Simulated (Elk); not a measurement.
## Magnetic state of FeAs (Westerveldite) from several starts

Aim: find out whether FeAs (Westerveldite) carries moments, and which collinear order costs least.

Calculated with Elk 11.2.3 (patched build); PBE; all-electron APW+lo, Dirac cores, scalar-relativistic bands.

**What experiment says.**

For FeAs, orthorhombic MnP-type (high-quality samples, literature value), “The interplay between magnetism, structure, and strong electron-phonon coupling in binary FeAs under pressure” (2010, arxiv:1012.1391) quotes earlier work: moment (Fe moment in the incommensurate spin-density-wave state) 0.5 μB [Literature value for a non-collinear incommensurate spin-density wave; moment is …].

The database entry behind the starting cell differs from later determinations by our own check (old inner coordinates), so it need not match the best structure at ambient conditions.

## 1. The structure

Symmetry: Pnma, No. 62, orthorhombic system. Conventional cell: a = 5.439 Å, b = 3.373 Å, c = 6.028 Å, α = 90.00°, β = 90.00°, γ = 90.00°. Nearest to Fe lie 6 As at 2.34 to 2.57 Å. Nearest to As lie 6 Fe at 2.34 to 2.57 Å. Farther neighbours are not listed.

## 2. Start 1: ferro ++++

Parallel moments need no larger cell; this start tests for a ferromagnetic state only.

The last three numbers of an atom's line are a seed field in its sphere. It points against the wanted moment and shrinks by the factor reducebf each loop.

elk.in reads:

```
tasks
  0

xctype
  20

rgkmax
  7.0

nempty
  8

swidth
  0.001837

reducebf
  0.5

epsengy
  1e-05

maxscl
  100

lmaxi
  3

spinpol
  .true.

sppath
  './'

avec
  10.27822039184 0.00000000000 0.00000000000
  0.00000000000 6.37404621836 0.00000000000
  0.00000000000 0.00000000000 11.39126907924

atoms
  2
  'Fe.in'
  4
  0.9900000000 0.7500000000 0.1900000000   0.000000 0.000000 -0.140000
  0.0100000000 0.2500000000 0.8100000000   0.000000 0.000000 -0.140000
  0.5100000000 0.2500000000 0.6900000000   0.000000 0.000000 -0.140000
  0.4900000000 0.7500000000 0.3100000000   0.000000 0.000000 -0.140000
  'As.in'
  4
  0.8000000000 0.7500000000 0.5800000000   0.000000 0.000000 0.000000
  0.2000000000 0.2500000000 0.4200000000   0.000000 0.000000 0.000000
  0.7000000000 0.2500000000 0.0800000000   0.000000 0.000000 0.000000
  0.3000000000 0.7500000000 0.9200000000   0.000000 0.000000 0.000000

ngridk
  6 10 6
```

Run with:

```
OMP_NUM_THREADS=16 elk
```

Numbers of over 12 decimals in the logs are rounded to 6 here.

The program printed:

```text
Warning(init1): few empty states an atom for a second variation :    8.000000000
 they are its basis, with spin, DFT+U, afieldc (12 by default), in Hartree-Fock and RDMFT; 30 and more for pressures
Warning(gndstate): core states of species 2 leak from the muffin-tin :   0.5146475892E-03

--- INFO.OUT ---
┌─────────────────────────┐
│ Elk code version 11.2.3 │
└─────────────────────────┘

All units are atomic (Hartree, Bohr, etc.)

┌─────────────────────────────────────────────────┐
│ Ground-state run starting from atomic densities │
└─────────────────────────────────────────────────┘

Lattice vectors :
   10.27822039       0.000000000       0.000000000
   0.000000000       6.374046218       0.000000000
   0.000000000       0.000000000       11.39126908

Reciprocal lattice vectors :
  0.6113106226       0.000000000       0.000000000
   0.000000000      0.9857451753       0.000000000
   0.000000000       0.000000000      0.5515790439

Unit cell volume      :    746.2859145
Brillouin zone volume :   0.3323795996

Muffin-tin inner radius fraction :   0.1000000000E-01

Nuclei treated as point charges

Species : 1 (Fe)
 parameters loaded from : Fe.in
 name : iron
 nuclear charge    :   -26.00000000
 electronic charge :    26.00000000
 atomic mass :    101799.2075
 muffin-tin radius :    2.189258120
 number of radial points in muffin-tin :    993
 inner part over the whole radius :   0.9855004807E-02
 number on inner part of muffin-tin    :    698
 approximate nuclear radius :   0.7160107270E-04
 number of mesh points to nuclear radius :    333
 atomic positions (lattice), magnetic fields (Cartesian) :
  1 :   0.49000000  0.25000000  0.19000000    0.00000000  0.00000000 -0.14000000
  2 :  -0.49000000 -0.25000000 -0.19000000    0.00000000  0.00000000 -0.14000000
  3 :   0.01000000 -0.25000000 -0.31000000    0.00000000  0.00000000 -0.14000000
  4 :  -0.01000000  0.25000000  0.31000000    0.00000000  0.00000000 -0.14000000

Species : 2 (As)
 parameters loaded from : As.in
 name : arsenic
 nuclear charge    :   -33.00000000
 electronic charge :    33.00000000
 atomic mass :    136573.7220
 muffin-tin radius :    2.189258120
 number of radial points in muffin-tin :    993
 inner part over the whole radius :   0.9972900053E-02
 number on inner part of muffin-tin    :    701
 approximate nuclear radius :   0.7712558785E-04
 number of mesh points to nuclear radius :    343
 atomic positions (lattice), magnetic fields (Cartesian) :
  1 :   0.30000000  0.25000000 -0.42000000    0.00000000  0.00000000  0.00000000
  2 :  -0.30000000 -0.25000000  0.42000000    0.00000000  0.00000000  0.00000000
  3 :   0.20000000 -0.25000000  0.08000000    0.00000000  0.00000000  0.00000000
  4 :  -0.20000000  0.25000000 -0.08000000    0.00000000  0.00000000  0.00000000

Total number of atoms per unit cell :    8
Total muffin-tin volume :    351.6167082
 ratio of muffin-tin to unit cell volume :   0.4711554933

Spin treatment :
 spin-polarised
 global magnetic field (Cartesian) :    0.000000000       0.000000000       0.000000000
 collinear magnetisation in z-direction

Number of Bravais lattice symmetries :    8
Number of crystal symmetries         :    8
Crystal has inversion symmetry
Real symmetric eigensolver will be used

k-point grid :      6    10     6
k-point offset :    0.000000000       0.000000000       0.000000000
k-point set is reduced with full crystal symmetry group
Total number of k-points :       96

Muffin-tin radius times maximum |G+k| :    7.000000000
 using average radius
Maximum |G+k| for APW functions       :    3.197430187
Maximum (1/2)|G+k|²                   :    5.111779901
Maximum |G| for potential and density :    12.00000000
Constant for pseudocharge density :    7
 order of it for each species :   14  14
 order of it for pair densities of each species (exact exchange by exxq0 0: 14) :   10  10
Radial integration step length :    1

G-vector grid sizes :     40    25    45
Number of G-vectors :    21781

Maximum angular momentum used for
 APW functions            :    8
 outer part of muffin-tin :    6
 inner part of muffin-tin :    3

Total nuclear charge    :   -236.0000000
Total core charge       :    112.0000000
Total valence charge    :    124.0000000
Total excess charge     :    0.000000000
Total electronic charge :    236.0000000

Effective Wigner radius, rₛ :   0.9105452731

Number of empty states         :     64
Total number of valence states :    254
Total number of core states    :    112

Third-order local-orbitals added for an l without core states : T
Total number of local-orbitals :    172

Exchange-correlation functional :     20     0     0
 Perdew-Burke-Ernzerhof, Phys. Rev. Lett. 77, 3865 (1996)
 gradient requirement :    1
 generalised gradient approximation (GGA)

Smearing type :    3
 Fermi-Dirac
Smearing width :   0.1837000000E-02
Effective electronic temperature (K) :    580.0787206

Mixing type :    3
 Broyden mixing, J. Phys. A: Math. Gen. 17, L317 (1984)

Kohn-Sham potential initialised from atomic data

┌──────────────────────────────┐
│ Self-consistent loop started │
└──────────────────────────────┘

┌─────────────────┐
│ Loop number : 1 │
└─────────────────┘

Energies :
 Fermi                       :     0.229965
 sum of occupied eigenvalues :     -8169.3750815577
 electron kinetic            :      14411.330956902
 core electron kinetic       :      13119.954091397
 Coulomb                     :     -27988.286828959
 Coulomb potential           :     -21819.796404416
 nuclear-nuclear             :     -2196.3946409960
 electron-nuclear            :     -29827.525481717
 Hartree                     :      4035.6332937543
 Madelung                    :     -17078.388626751
 xc potential                :     -760.52649395338
 xc effective B-field        :    -0.274174
 external B-field            :      0.000000
 exchange                    :     -548.85872240786
 correlation                 :     -11.426944228880
 electron entropic           :    -0.26968069334353E-02
 total energy                :     -14137.244235501
 (external B-field energy excluded from total)

Density of states at Fermi energy :    243.5636532
 (states/Hartree/unit cell)

Estimated indirect band gap :   0.1450152218E-03
 from k-point 89 to k-point 74
Estimated direct band gap   :   0.8351751820E-03
 at k-point 94

Charges :
 core                        :    112.0000000
 valence                     :    124.0000000
 interstitial                :    13.04192919
 muffin-tins (core leakage)
  species : 1 (Fe)
   atom 1                    :    25.01055667     ( -0.2205333889E-06)
   atom 2                    :    25.01055667     ( -0.2205333889E-06)
[...]
correlation                 :     -11.426488091230
 electron entropic           :    -0.26641150707480E-02
 total energy                :     -14134.134994590
 (external B-field energy excluded from total)

Density of states at Fermi energy :    240.0039661
 (states/Hartree/unit cell)

Estimated indirect band gap :   0.2372046961E-03
 from k-point 94 to k-point 89
Estimated direct band gap   :   0.5209193441E-03
 at k-point 94

Charges :
 core                        :    112.0000000
 valence                     :    124.0000000
 interstitial                :    13.07819215
 muffin-tins (core leakage)
  species : 1 (Fe)
   atom 1                    :    24.98903009     ( -0.2205337353E-06)
   atom 2                    :    24.98903009     ( -0.2205337353E-06)
   atom 3                    :    24.98903009     ( -0.2205337353E-06)
   atom 4                    :    24.98903009     ( -0.2205337353E-06)
  species : 2 (As)
   atom 1                    :    30.74142187     (  0.5348024963E-03)
   atom 2                    :    30.74142187     (  0.5348024963E-03)
   atom 3                    :    30.74142187     (  0.5348024963E-03)
   atom 4                    :    30.74142187     (  0.5348024963E-03)
 total in muffin-tins        :    222.9218079
 total calculated charge     :    235.9976841
 total charge                :    236.0000000
 error                       :   0.2315863021E-02

Moments :
 interstitial                :  -0.3139747846
 muffin-tins
  species : 1 (Fe)
   atom 1                    :    1.835157384
   atom 2                    :    1.835157384
   atom 3                    :    1.835157384
   atom 4                    :    1.835157384
  species : 2 (As)
   atom 1                    :  -0.9291741977E-01
   atom 2                    :  -0.9291741977E-01
   atom 3                    :  -0.9291741977E-01
   atom 4                    :  -0.9291741977E-01
 total in muffin-tins        :    6.968959856
 total moment                :    6.654985072

RMS change in Kohn-Sham potential (target) :    4.807047723     (  0.1000000000E-05)
Absolute change in total energy (target)   :    3.109240911     (  0.1000000000E-04)

[... loops 3 to 21 left out ...]

┌──────────────────┐
│ Loop number : 22 │
└──────────────────┘

Energies :
 Fermi                       :     0.358969
 sum of occupied eigenvalues :     -8143.8988658448
 electron kinetic            :      14407.772953093
 core electron kinetic       :      13119.581274562
 Coulomb                     :     -27983.914500217
 Coulomb potential           :     -21824.392746578
 nuclear-nuclear             :     -2196.3946409960
 electron-nuclear            :     -29813.785062818
 Hartree                     :      4026.2652035973
 Madelung                    :     -17071.718126928
 xc potential                :     -727.21746448442
 xc effective B-field        :    -0.61610699516356E-01
 external B-field            :      0.000000
 exchange                    :     -548.04016031636
 correlation                 :     -11.430830639089
 electron entropic           :    -0.22947083910753E-02
 total energy                :     -14135.614832787
 (external B-field energy excluded from total)

Density of states at Fermi energy :    205.5900418
 (states/Hartree/unit cell)

Estimated indirect band gap :   0.1142389530E-03
 from k-point 56 to k-point 61
Estimated direct band gap   :   0.9781176707E-03
 at k-point 54

Charges :
 core                        :    112.0000000
 valence                     :    124.0000000
 interstitial                :    13.38115697
 muffin-tins (core leakage)
  species : 1 (Fe)
   atom 1                    :    24.69013366     ( -0.2205337033E-06)
   atom 2                    :    24.69013366     ( -0.2205337033E-06)
   atom 3                    :    24.69013366     ( -0.2205337033E-06)
   atom 4                    :    24.69013366     ( -0.2205337033E-06)
  species : 2 (As)
   atom 1                    :    30.96457709     (  0.5146476387E-03)
   atom 2                    :    30.96457709     (  0.5146476387E-03)
   atom 3                    :    30.96457709     (  0.5146476387E-03)
   atom 4                    :    30.96457709     (  0.5146476387E-03)
 total in muffin-tins        :    222.6188430
 total calculated charge     :    235.9977278
 total charge                :    236.0000000
 error                       :   0.2272205930E-02

Moments :
 interstitial                :  -0.6422755451E-01
 muffin-tins
  species : 1 (Fe)
   atom 1                    :   0.7545863491
   atom 2                    :   0.7545863491
   atom 3                    :   0.7545863491
   atom 4                    :   0.7545863491
  species : 2 (As)
   atom 1                    :  -0.4129770069E-01
   atom 2                    :  -0.4129770069E-01
   atom 3                    :  -0.4129770069E-01
   atom 4                    :  -0.4129770069E-01
 total in muffin-tins        :    2.853154594
 total moment                :    2.788927039

RMS change in Kohn-Sham potential (target) :   0.2183684493E-06 (  0.1000000000E-05)
Absolute change in total energy (target)   :   0.3869567081E-05 (  0.1000000000E-04)

Convergence targets achieved

┌──────────────────┐
│ Loop number : 23 │
└──────────────────┘

Energies :
 Fermi                       :     0.358969
 sum of occupied eigenvalues :     -8143.8988816492
 electron kinetic            :      14407.772918040
 core electron kinetic       :      13119.581261838
 Coulomb                     :     -27983.914482054
 Coulomb potential           :     -21824.392749542
 nuclear-nuclear             :     -2196.3946409960
 electron-nuclear            :     -29813.785024785
 Hartree                     :      4026.2651837266
 Madelung                    :     -17071.718107283
 xc potential                :     -727.21744488935
 xc effective B-field        :    -0.61605372319807E-01
 external B-field            :      0.000000
 exchange                    :     -548.04015646057
 correlation                 :     -11.430830904372
 electron entropic           :    -0.22946892699246E-02
 total energy                :     -14135.614846069
 (external B-field energy excluded from total)

Density of states at Fermi energy :    205.5890325
 (states/Hartree/unit cell)

Estimated indirect band gap :   0.1143883044E-03
 from k-point 56 to k-point 61
Estimated direct band gap   :   0.9800086017E-03
 at k-point 54

Charges :
 core                        :    112.0000000
 valence                     :    124.0000000
 interstitial                :    13.38115736
 muffin-tins (core leakage)
  species : 1 (Fe)
   atom 1                    :    24.69013392     ( -0.2205337228E-06)
   atom 2                    :    24.69013392     ( -0.2205337228E-06)
   atom 3                    :    24.69013392     ( -0.2205337228E-06)
   atom 4                    :    24.69013392     ( -0.2205337228E-06)
  species : 2 (As)
   atom 1                    :    30.96457674     (  0.5146475892E-03)
   atom 2                    :    30.96457674     (  0.5146475892E-03)
   atom 3                    :    30.96457674     (  0.5146475892E-03)
   atom 4                    :    30.96457674     (  0.5146475892E-03)
 total in muffin-tins        :    222.6188426
 total calculated charge     :    235.9977278
 total charge                :    236.0000000
 error                       :   0.2272208058E-02

Moments :
 interstitial                :  -0.6421344580E-01
 muffin-tins
  species : 1 (Fe)
   atom 1                    :   0.7545425461
   atom 2                    :   0.7545425461
   atom 3                    :   0.7545425461
   atom 4                    :   0.7545425461
  species : 2 (As)
   atom 1                    :  -0.4129222489E-01
   atom 2                    :  -0.4129222489E-01
   atom 3                    :  -0.4129222489E-01
   atom 4                    :  -0.4129222489E-01
 total in muffin-tins        :    2.853001285
 total moment                :    2.788787839

┌──────────────────────────────┐
│ Self-consistent loop stopped │
└──────────────────────────────┘

Warning : core states of species 2 leak from the muffin-tin :   0.5146475892E-03

Wrote STATE.OUT
```

Elapsed: 10 min, on 16 threads of Arm Neoverse V2, shared host; peak memory 2.5 GiB.

Spin moment in the muffin-tin sphere by atom:

```csv
atom,spin moment in the muffin-tin sphere (μB)
Fe1,0.755
Fe2,0.755
Fe3,0.755
Fe4,0.755
As5,-0.041
As6,-0.041
As7,-0.041
As8,-0.041
```

This step gave:

| Quantity | Value |
| --- | --- |
| density of states at the Fermi level | 7.555 states/eV/cell |
| moment between the spheres | -0.06421 μB |
| magnetization | 2.789 μB |
| final state | ferromagnetic |

After 23 cycles the largest moment stands at 0.755 μB.

(Continued in part 2 of 2.)

[Logs and program files are shortened in this print: banners, set-up blocks, solver, clock and traceback lines can be left out without a mark of their own.]

[Logs are printed without paths, hosts, clocks, repeated set-up lines and the standing remarks that a program may print on its own settings, such as how far it seeks lower states.]

[Hosts, paths, dates, database ids (printed as entryN), source tags and the programs' standing remarks are cut or masked in the printed files.]

[Where a cell is said to come from a database of computed structures, the database is the Materials Project.]
